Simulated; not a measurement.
# Collinear magnetic orders of GdZn

Does GdZn prefer parallel or opposed moments?

Calculated with an electronic-structure code; PBEsol with U = 6 eV on Gd f; plane-wave spin-polarised DFT, collinear, default PAW files, self-consistent single point.

The database entry behind the starting cell differs from later determinations by our own check (about 0.4 % long), so it need not match the best structure at ambient conditions.

In doubt: warnings of the run leave room for a lower electronic state (steps 3, 4, 5), so energies may not be the lowest and differences between runs may mislead.

### Step 1. Starting point

The structure is cubic, space group Pm-3m (No. 221). The conventional cell has a = 3.618 Å, b = 3.618 Å, c = 3.618 Å, α = 90.00°, β = 90.00°, γ = 90.00°. Nearest to Gd lie 8 Zn at 3.13 Å. Zn has 8 Gd at 3.13 Å nearest. Farther neighbours are not listed.

### Step 2. Order 1, typed as ferro +

The first start has every moment pointing the same way.

Input file input.yaml:

```yaml
crystal:
  lattice:
    - [3.618, 0.0, 0.0]
    - [0.0, 3.618, 0.0]
    - [0.0, 0.0, 3.618]
  atoms:
    - { symbol: Gd, position: [0.0, 0.0, 0.0], spin: 7.0 }
    - { symbol: Zn, position: [0.5, 0.5, 0.5] }
magnetization:
  spin_polarized: true
kpoints:
  mp_grid: { grid: [10, 10, 10] }
hamiltonian:
  xc: pbesol
  hubbard: { sites: [{ species: Gd, l: f, u_eff: 6.0 }] }
scf:
  occupations: { method: fermi_dirac, width: 0.1 }
checkpoint:
  write: ground.run
  compress: false
  write_wavefunctions: false
  write_every: 100000
```

Command:

```console
> dft run input.yaml --threads 4 --pin off --max-ram 8192MiB --backend cpu --events-out ev --progress --plain --runs-dir out
```

Numbers of over 12 decimals in the logs are rounded to 6 here.

Output:

```text
Gd: projections on atomic orbitals take those of the free atom [Kr 4d10] 4f7 5s2 5p6 5d1 6s2, of charge +0.00 (hamiltonian.pseudopotentials.projection_atoms); the dataset's partial waves leave at most 2.5e-4 of an orbital's norm unspanned inside its sphere
Zn: projections on atomic orbitals take those of the free atom [Ar] 3d10 4s2, of charge +0.00 (hamiltonian.pseudopotentials.projection_atoms); the dataset's partial waves leave at most 6.8e-7 of an orbital's norm unspanned inside its sphere
Engine: dft, aarch64-unknown-linux-gnu
Pseudopotentials: kind: paw
Pseudopotential: Gd, paw, valence charge 18, recommended cutoff 420 eV (normal), Gd.paw
Pseudopotential: Zn, paw, valence charge 12, recommended cutoff 420 eV (normal), Zn.paw
Functional definition: PBEsol
  exchange = pbesol_x
  correlation = pbesol_c
Crystal: 2 atoms, lattice volume = 47.359 Å³
Basis set: ecut = 420 eV, 925 PW (Γ)
Bands: 23, of which v1, the nominal top of the filled ones, is band 15 counted from 1 (14 counted from 0)
Symmetry: 48 space group operations
Space group: Pm-3m (ITA 221), of the structure as read, at distance tolerance 3.6e-5 Å
Magnetic group: BNS 221.92 (UNI 1594), of the structure as read, at distance tolerance 3.6e-5 Å
k-points: 56 of 1000
Non-local potential: Gd, projectors of the file, l = 0: 3, l = 1: 2, l = 2: 2, l = 3: 3
Non-local potential: Zn, projectors of the file, l = 0: 2, l = 1: 2, l = 2: 3, l = 3: 1
PAW form: soft (Blöchl's): semilocal exchange-correlation on the pseudo side does not see the compensation charge
PAW frozen core: Gd, regenerated for the run's functional, and the local potential with it (the file was generated under x = pbe(κ = 0.804, μ = 0.219515), c = pbe(β = 0.066725))
PAW frozen core: Zn, regenerated for the run's functional, and the local potential with it (the file was generated under x = pbe(κ = 0.804, μ = 0.219515), c = pbe(β = 0.066725))
PAW one-centre angular grid: Gd, 590 points (default); XC on 64 Gauss nodes
PAW one-centre angular grid: Zn, 590 points (default); XC on 64 Gauss nodes
Initial density: superposition of atomic densities (chi_scale 0.1, normalization cell)
Starting moments: Σ|m| = 7 μB on 1 of 2 sites
Initial wavefunctions: pseudopotential atomic-orbital guess
Functional: x = pbesol(κ = 0.804, μ = 0.123457), c = pbesol(β = 0.046)
SCF iter   1: F=—  HF=-12508.610757 eV  |F-HF|=—  |Δ(HF+E_count)|=         —  Δρ=4.94e-2 (↑2.45e-2 ↓4.94e-2)  dr2=1.30e0  dr2_m=3.04e-1  M=7.421 μB ∫|m|=7.423 μB  β_m=0.30  ethr=3.10e-3  ⟨swp⟩=5.5  Hψ=11302  notcnv=0
Mixer restart at iter 1: flushing history
preconditioner: auto → Kerker (q_TF=auto, 2.528 Å⁻¹)  [metal: Δε(μ)=0.014 eV  Ē_g=11.398 eV  σ=0.100 eV  W_gap=0.04  n_scr=18 (ndim 8)  ℏωp=28.6 eV  f_vac=0.000  D(μ)=2.03/eV (n_scr^D=18)]
spin=Collinear: Kerker preconditioning applied to the charge; magnetization (m = ρ↑ − ρ↓) channel mixes plain (no charge-response kernel on spin).
SCF iter   2: F=—  HF=-12508.813633 eV  |F-HF|=—  |Δ(HF+E_count)|=   2.03e-1  Δρ=3.68e-2 (↑1.32e-2 ↓3.68e-2)  dr2=4.94e-1  dr2_m=2.17e-1  M=7.494 μB ∫|m|=7.496 μB  β_m=0.59  ethr=3.10e-3  ⟨swp⟩=2.4  Hψ=5299  notcnv=0  defer=1
SCF iter   3: F=—  HF=-12509.459795 eV  |F-HF|=—  |Δ(HF+E_count)|=   6.46e-1  Δρ=1.79e-2 (↑1.20e-2 ↓1.79e-2)  dr2=2.54e-1  dr2_m=2.95e-2  M=7.632 μB ∫|m|=7.634 μB  β_m=0.61  ethr=1.65e-3  ⟨swp⟩=2.6  Hψ=5648  notcnv=0  defer=5
SCF iter   4: F=—  HF=-12509.389875 eV  |F-HF|=—  |Δ(HF+E_count)|=   6.99e-2  Δρ=5.38e-3 (↑4.51e-3 ↓5.38e-3)  dr2=8.78e-3  dr2_m=6.51e-3  M=7.686 μB ∫|m|=7.688 μB  β_m=0.59  ethr=8.47e-4  ⟨swp⟩=2.4  Hψ=4974  notcnv=0
SCF iter   5: F=—  HF=-12509.420458 eV  |F-HF|=—  |Δ(HF+E_count)|=   3.06e-2  Δρ=1.59e-3 (↑1.59e-3 ↓1.54e-3)  dr2=3.07e-3  dr2_m=8.71e-5  M=7.683 μB ∫|m|=7.685 μB  β_m=0.79  ethr=2.93e-5  ⟨swp⟩=2.0  Hψ=4417  notcnv=0
SCF iter   6: F=—  HF=-12509.422116 eV  |F-HF|=—  |Δ(HF+E_count)|=   1.66e-3  Δρ=3.52e-4 (↑3.52e-4 ↓2.99e-4)  dr2=1.22e-4  dr2_m=6.24e-6  M=7.693 μB ∫|m|=7.696 μB  β_m=0.90  ethr=1.02e-5  ⟨swp⟩=2.0  Hψ=4806  notcnv=0  defer=2
SCF iter   7: F=—  HF=-12509.422118 eV  |F-HF|=—  |Δ(HF+E_count)|=   1.67e-6  Δρ=1.26e-4 (↑5.30e-5 ↓1.26e-4)  dr2=1.32e-5  dr2_m=1.35e-6  M=7.695 μB ∫|m|=7.698 μB  β_m=0.95  ethr=4.06e-7  ⟨swp⟩=2.0  Hψ=3852  notcnv=0  defer=2
SCF iter   8: F=—  HF=-12509.422121 eV  |F-HF|=—  |Δ(HF+E_count)|=   3.58e-6  Δρ=4.53e-5 (↑4.17e-5 ↓4.53e-5)  dr2=3.51e-6  dr2_m=3.69e-9  M=7.695 μB ∫|m|=7.698 μB  β_m=0.96  ethr=4.40e-8  ⟨swp⟩=2.0  Hψ=4266  notcnv=0  defer=2
SCF iter   9: F=—  HF=-12509.422121 eV  |F-HF|=—  |Δ(HF+E_count)|=   4.54e-7  Δρ=8.38e-6 (↑8.10e-6 ↓8.38e-6)  dr2=1.20e-7  dr2_m=8.02e-9  M=7.695 μB ∫|m|=7.698 μB  β_m=0.98  ethr=1.17e-8  ⟨swp⟩=2.3  Hψ=4027  notcnv=0  defer=2
SCF iter  10: F=-12509.422121 eV  HF=-12509.422121 eV  |F-HF|=1.87e-9  |Δ(HF+E_count)|=   5.98e-9  Δρ=1.77e-6 (↑1.22e-6 ↓1.77e-6)  dr2=1.34e-9  dr2_m=6.65e-10  M=7.695 μB ∫|m|=7.698 μB  ethr=3.33e-10  ⟨swp⟩=1.7  Hψ=7052  notcnv=0
SCF 1 converged in 10 iterations: F = -12509.422121 eV  dr2 = 1.34e-9
  greatest PAW one-centre occupation: 0.999 electrons in one spin orbital (limit 2), on the Gd atom at site 0 (counted from 0), in its partial waves of l = 0
SCF converged after 10 iterations
Magnetization: 7.6947 μB (18.8474 up, 11.1526 down)
Absolute magnetization: 7.6993 μB (∫|ρ↑−ρ↓|, with the PAW one-centre terms)
Spin contamination: 0.0139 ħ² per cell (⟨S²⟩ above its minimum at these occupations)
Per-site moments (μB) at R_I (Å): [(7.288373, 1.292478), (0.051004, 1.292478)]
Free energy (F): -12509.422121 eV
Harris-Foulkes:  -12509.422121 eV  (|F-HF|=1.87e-9)
Internal energy: -12509.378720 eV  (E = F + TS)
E sigma→0 (E₀):  -12509.400420 eV
Entropy (-TS):   -0.043402 eV (-21.701 meV/atom)
Fermi energy:    11.836540 eV
--- Per-component energies (eV) ---
  E_band       = -0.776681
  E_kinetic    = 535.862578
  E_local      = -3610.887476  (includes V_loc(G=0)·N_el)
  E_nonlocal   = 898.354211
  E_hartree    = 1497.598152
  E_xc         = -368.549588
  E_vxc        = -306.343582  (∫ρ·V_xc dr)
  E_hubbard    = 0.045329  (on-site DFT+U / exact-exchange correction)
  E_vhub       = -20.936762  (the Hubbard potential's part of the band-sum identity)
  E_paw        = -8131.418629  (= ΣΔE_a)
  E_vpaw       = -492.022992  (= ΣTr[D̂ρ^β])
  E_aug_tail   = -0.000352  (compensation charges beyond the density's cutoff)
  E_ewald      = -3331.841471
  E_core_change = 1.458526  (= ΣΔE_core)
  E_smearing   = -0.043402  (= −TS)
  E_closure    = 0.000000  (closes the sum)
  Σ components = -12509.422121   (vs F -12509.422121, Δ=0.00e0)
Occupation matrices written to <dir>
```

The job ended after 2.6 s (4 threads of Arm Neoverse V2, shared host; peak memory 0.48 GiB; 8.8 s of CPU time).

Site moment by atom:

| atom | site moment (μB) |
| --- | --- |
| Gd1 | 7.29 |
| Zn2 | 0.05 |

The run ends ferromagnetic, with moments up to 7.29 μB.

### Step 3. Run 2 (antiferro q=(1/2,1/2,1/2) +−)

Wavevectors q are in fractions of the reciprocal vectors of the first cell as typed.

Now an order with opposed moments, at the same cutoff and smearing.

The cell is doubled to 4 atoms to hold this order.

input.yaml, the sections that differ from step 2:

```yaml
crystal:
  lattice:
    - [7.236, 0.0, 0.0]
    - [3.618, 3.618, 0.0]
    - [3.618, 0.0, 3.618]
  atoms:
    - { symbol: Gd, position: [0.0, 0.0, 0.0], spin: 7.0 }
    - { symbol: Gd, position: [0.5, 0.0, 0.0], spin: -7.0 }
    - { symbol: Zn, position: [0.75, 0.5, 0.5] }
    - { symbol: Zn, position: [0.25, 0.5, 0.5] }
kpoints:
  mp_grid: { grid: [5, 10, 10] }
output:
  write_density: true
  write_potential: true
  elf: true
  volumetric_format: npy
# magnetization, hamiltonian, scf, checkpoint: as in step 2
```

Output:

```text
[...]
Crystal: 4 atoms, lattice volume = 94.719 Å³
Basis set: ecut = 420 eV, 1837 PW (Γ)
Bands: 45, of which v1, the nominal top of the filled ones, is band 30 counted from 1 (29 counted from 0)
Symmetry: 48 space group operations
[...]
k-points: 28 of 500
[...]
Starting moments: Σ|m| = 14 μB on 2 of 4 sites
Starting magnetic order: antiferromagnet; a translation exchanges its spin sublattices: spin-degenerate at every k-point
[...]
SCF iter   1: F=—  HF=-25017.176020 eV  |F-HF|=—  |Δ(HF+E_count)|=         —  Δρ=3.85e-2 (↑3.85e-2 ↓3.85e-2)  dr2=2.59e0  dr2_m=5.82e-1  M=0.000 μB ∫|m|=14.336 μB  β_m=0.30  ethr=3.10e-3  ⟨swp⟩=5.9  Hψ=4641  notcnv=0  defer=19
[...]
SCF iter  11: F=-25018.715718 eV  HF=-25018.715718 eV  |F-HF|=2.51e-10  |Δ(HF+E_count)|=   3.86e-9  Δρ=3.66e-7 (↑3.66e-7 ↓3.66e-7)  dr2=2.52e-10  dr2_m=1.68e-11  M=0.000 μB ∫|m|=14.576 μB  ethr=6.72e-12  ⟨swp⟩=7.2  Hψ=4834  notcnv=0
SCF 1 converged in 11 iterations: F = -25018.715718 eV  dr2 = 2.52e-10
[...]
WARN: an SCF from ferromagnetic starting moments (-7.00, -7.00, 0.00, 0.00 Bohr magnetons, atom by atom) was not made, by what the run has read of turns of its moments that order reads lower: the deck asks for what bars it, or types moments that do (magnetization.spin_polarized, in the input reference, names some of the keys), or the run goes by scf.lower_state_search: light, the default, which as a rule tries one only behind a close that has lost an order of both signs, or on which an open d or half-filled 4f shell of a PAW file has lost a moment that was set nearer to Hund's than to what is left; [rest of the remark cut]
SCF converged after 11 iterations
Magnetization: 0.0000 μB (30.0000 up, 30.0000 down)
Absolute magnetization: 14.5788 μB (∫|ρ↑−ρ↓|, with the PAW one-centre terms)
[...]
Per-site moments (μB) at R_I (Å): [(7.144990, 1.292478), (-7.144990, 1.292478), (-5.129078582786499e-16, 1.292478), (5.129078582786497e-16, 1.292478)]
Free energy (F): -25018.715718 eV
[...]
Internal energy: -25018.571560 eV  (E = F + TS)
E sigma→0 (E₀):  -25018.643639 eV
Entropy (-TS):   -0.144158 eV (-36.039 meV/atom)
Fermi energy:    11.877938 eV
[...]
--- Band table (eV; the first three rows and the last of 56) ---
  k-point 0 ↑: bands = [... 26 lower, 9.8833, 9.8833, 9.8833, 11.1608, 11.6883, 11.6883, 14.7388, 14.7388, ... 11 higher]
  k-point 1 ↑: bands = [... 26 lower, 9.3543, 10.0221, 10.0221, 11.6883, 11.7261, 11.9103, 14.6391, 14.6882, ... 11 higher]
  k-point 2 ↑: bands = [... 26 lower, 8.6752, 10.4193, 10.4193, 11.4456, 11.8305, 13.2125, 14.0834, 14.3508, ... 11 higher]
  k-point 27 ↓: bands = [... 26 lower, 7.4655, 11.1193, 11.2467, 11.4931, 11.9267, 12.9437, 13.3506, 13.3589, ... 11 higher]
Occupation matrices written to <dir>
```

It took 4.2 s on 4 threads; peak memory 0.65 GiB; 14 s of CPU time.

Site moment by atom:

| atom | site moment (μB) |
| --- | --- |
| Gd1 | 7.14 |
| Gd2 | -7.14 |
| Zn3 | 0.00 |
| Zn4 | 0.00 |

The run ends antiferromagnetic, with moments up to 7.14 μB, 32.1 meV an atom above the first run in free energy.

### Step 4. Order 3, typed as antiferro q=(0,0,1/2) +−

A self-consistent run from these starting moments shows which magnetic state they lead to.

The cell is doubled to 4 atoms to hold this order.

This run holds the same structure in another cell (a 7.236 → 3.618 Å, b 5.117 → 3.618 Å, c 5.117 → 7.236 Å, α 60.0 → 90.0°, β 45.0 → 90.0°, γ 45.0 → 90.0°).

input.yaml, the sections that differ from step 3:

```yaml
crystal:
  lattice:
    - [3.618, 0.0, 0.0]
    - [0.0, 3.618, 0.0]
    - [0.0, 0.0, 7.236]
  atoms:
    - { symbol: Gd, position: [0.0, 0.0, 0.0], spin: 7.0 }
    - { symbol: Gd, position: [0.0, 0.0, 0.5], spin: -7.0 }
    - { symbol: Zn, position: [0.5, 0.5, 0.25] }
    - { symbol: Zn, position: [0.5, 0.5, 0.75] }
kpoints:
  mp_grid: { grid: [10, 10, 5] }
# magnetization, hamiltonian, scf, checkpoint: as in step 3
# output: removed
```

Output:

```text
[...]
Crystal: 4 atoms, lattice volume = 94.719 Å³
Basis set: ecut = 420 eV, 1841 PW (Γ)
Bands: 45, of which v1, the nominal top of the filled ones, is band 30 counted from 1 (29 counted from 0)
Symmetry: 16 space group operations
[...]
k-points: 63 of 500
[...]
Starting moments: Σ|m| = 14 μB on 2 of 4 sites
[...]
Per-site moments (μB) at R_I (Å): [(7.230488, 1.292478), (-7.230488, 1.292478), (8.775215549320054e-16, 1.292478), (-8.883189348459883e-16, 1.292478)]
Free energy (F): -25018.786276 eV
[...]
Internal energy: -25018.656419 eV  (E = F + TS)
E sigma→0 (E₀):  -25018.721348 eV
Entropy (-TS):   -0.129857 eV (-32.464 meV/atom)
Fermi energy:    11.850489 eV
[...]
Occupation matrices written to <dir>
[key lines of the parts left out:]
SCF converged after 11 iterations
Magnetization: 0.0000 μB (30.0000 up, 30.0000 down)
```

Elapsed: 6.8 s, on 4 threads; peak memory 0.78 GiB; 25 s of CPU time.

Site moment by atom:

| atom | site moment (μB) |
| --- | --- |
| Gd1 | 7.23 |
| Gd2 | -7.23 |
| Zn3 | 0.00 |
| Zn4 | 0.00 |

The run ends antiferromagnetic, with moments up to 7.23 μB, 14.5 meV an atom above the first run in free energy.

### Step 5. Order 4, typed as antiferro q=(0,1/2,1/2) +−

The density is converged from the given moments; the state reached depends on that start.

This order needs a doubled cell of 4 atoms.

This run holds the same structure in another cell (b 3.618 → 7.236 Å, c 7.236 → 5.117 Å, α 90.0 → 45.0°).

input.yaml, the sections that differ from step 4:

```yaml
crystal:
  lattice:
    - [3.618, 0.0, 0.0]
    - [0.0, 7.236, 0.0]
    - [0.0, 3.618, 3.618]
  atoms:
    - { symbol: Gd, position: [0.0, 0.0, 0.0], spin: 7.0 }
    - { symbol: Gd, position: [0.0, 0.5, 0.0], spin: -7.0 }
    - { symbol: Zn, position: [0.5, 0.0, 0.5] }
    - { symbol: Zn, position: [0.5, 0.5, 0.5] }
kpoints:
  mp_grid: { grid: [10, 5, 10] }
# magnetization, hamiltonian, scf, checkpoint: as in step 4
```

Output:

```text
[...]
Crystal: 4 atoms, lattice volume = 94.719 Å³
Basis set: ecut = 420 eV, 1877 PW (Γ)
Bands: 45, of which v1, the nominal top of the filled ones, is band 30 counted from 1 (29 counted from 0)
Symmetry: 16 space group operations
[...]
k-points: 72 of 500
[...]
Starting moments: Σ|m| = 14 μB on 2 of 4 sites
[...]
Per-site moments (μB) at R_I (Å): [(7.210949, 1.292478), (-7.210949, 1.292478), (3.847734328449112e-16, 1.292478), (-3.847734328449112e-16, 1.292478)]
Free energy (F): -25018.756250 eV
[...]
Internal energy: -25018.608526 eV  (E = F + TS)
E sigma→0 (E₀):  -25018.682388 eV
Entropy (-TS):   -0.147723 eV (-36.931 meV/atom)
Fermi energy:    11.877938 eV
[...]
Occupation matrices written to <dir>
[key lines of the parts left out:]
SCF converged after 10 iterations
Magnetization: 0.0000 μB (30.0000 up, 30.0000 down)
```

Run time: 7.6 s. Hardware: 4 threads; peak memory 0.83 GiB; 28 s of CPU time.

The run ends antiferromagnetic, with moments up to 7.21 μB, 22.0 meV an atom above the first run in free energy.

### Step 6. Ranking

Lowest of the starts tried; no proof of the ground state. Ranking, by row:

| typed order | final state | order kept | energy over the lowest (meV an atom) | energy (meV a magnetic atom) | largest moment (μB) | net moment (μB a cell) | atoms |
| --- | --- | --- | --- | --- | --- | --- | --- |
| ferro + | ferromagnetic | yes | 0 | 0 | 7.288 | 7.695 | 2 |
| antiferro q=(0,0,1/2) +- | antiferromagnetic | yes | 14.49 | 28.98 | 7.23 | 0 | 4 |
| antiferro q=(0,1/2,1/2) +- | antiferromagnetic | yes | 22 | 44 | 7.211 | 0 | 4 |
| antiferro q=(1/2,1/2,1/2) +- | antiferromagnetic | yes | 32.13 | 64.26 | 7.145 | 0 | 4 |

### Step 7. Against a Heisenberg model

Couplings from a run on the lowest state (constrained moments), for some of the shells:

| pair | distance (Å) | mean J (meV) | range within the shell (meV) |
| --- | --- | --- | --- |
| Gd–Gd | 3.62 | 3.00 | 0 |
| Gd–Gd | 5.12 | -0.271 | 0 |
| Gd–Gd | 6.27 | 0.162 | 0 |
| Gd–Gd | 7.24 | 0.0495 | 0 |
| Gd–Gd | 8.09 | 0.132 | 0 |
| Gd–Gd | 8.86 | 0.0817 | 0 |
| Gd–Gd | 10.23 | 0.164 | 0 |
| Gd–Gd | 10.85 | -0.00207 | 0.18 |

With E = −Σ J e·e over ordered pairs, summed pair by pair out to 11.44 Å, the orders cost (meV a magnetic atom):

| typed order | self-consistent | from the couplings |
| --- | --- | --- |
| ferro + | 0.0 | 0.0 |
| antiferro q=(0,0,1/2) +- | 29.0 | 15.9 |
| antiferro q=(0,1/2,1/2) +- | 44.0 | 27.4 |
| antiferro q=(1/2,1/2,1/2) +- | 64.3 | 44.8 |

### Step 8. Outcome

```json
{
 "lowest state found": "ferromagnetic (typed ferro +)",
 "largest site moment in that state": "7.29 μB",
 "net moment a cell in that state": "7.69 μB",
 "next state": "antiferromagnetic, 29.0 meV a magnetic atom higher"
}
```

**Reading.** Of the runs that finished, the ferromagnetic state from the start «ferro +» lies lowest, with moments up to 7.29 μB, 29 meV a magnetic atom below the next, an antiferromagnetic state. The moments on Gd change by no more than 2 % between the orders, so they keep their size. The couplings rank the orders as the self-consistent runs do; the largest miss is 19.5 meV, on an order at 64.3 meV. These are free energies at a smearing of 0.1 eV.

To bear in mind: Only free energies at a smearing of 0.1 eV are compared; with states at the Fermi level the differences shift at zero width. Only the starts of this study were tried, which is no proof of the ground state: further patterns and wavevectors are not in the ranking. The cell is a database entry; whether it is the phase that this substance takes at low temperature was not checked, so the results belong to this structure alone. The 4f shell is half filled, so it carries no orbital moment to first order.

[Logs and program files are shortened in this print: banners, set-up blocks, solver, clock and traceback lines can be left out without a mark of their own.]

[Logs are printed without paths, hosts, clocks, repeated set-up lines and the standing remarks that a program may print on its own settings, such as how far it seeks lower states.]

[Hosts, paths, dates, database ids (printed as entryN), source tags and the programs' standing remarks are cut or masked in the printed files.]

[Where a cell is said to come from a database of computed structures, the database is the Materials Project.]
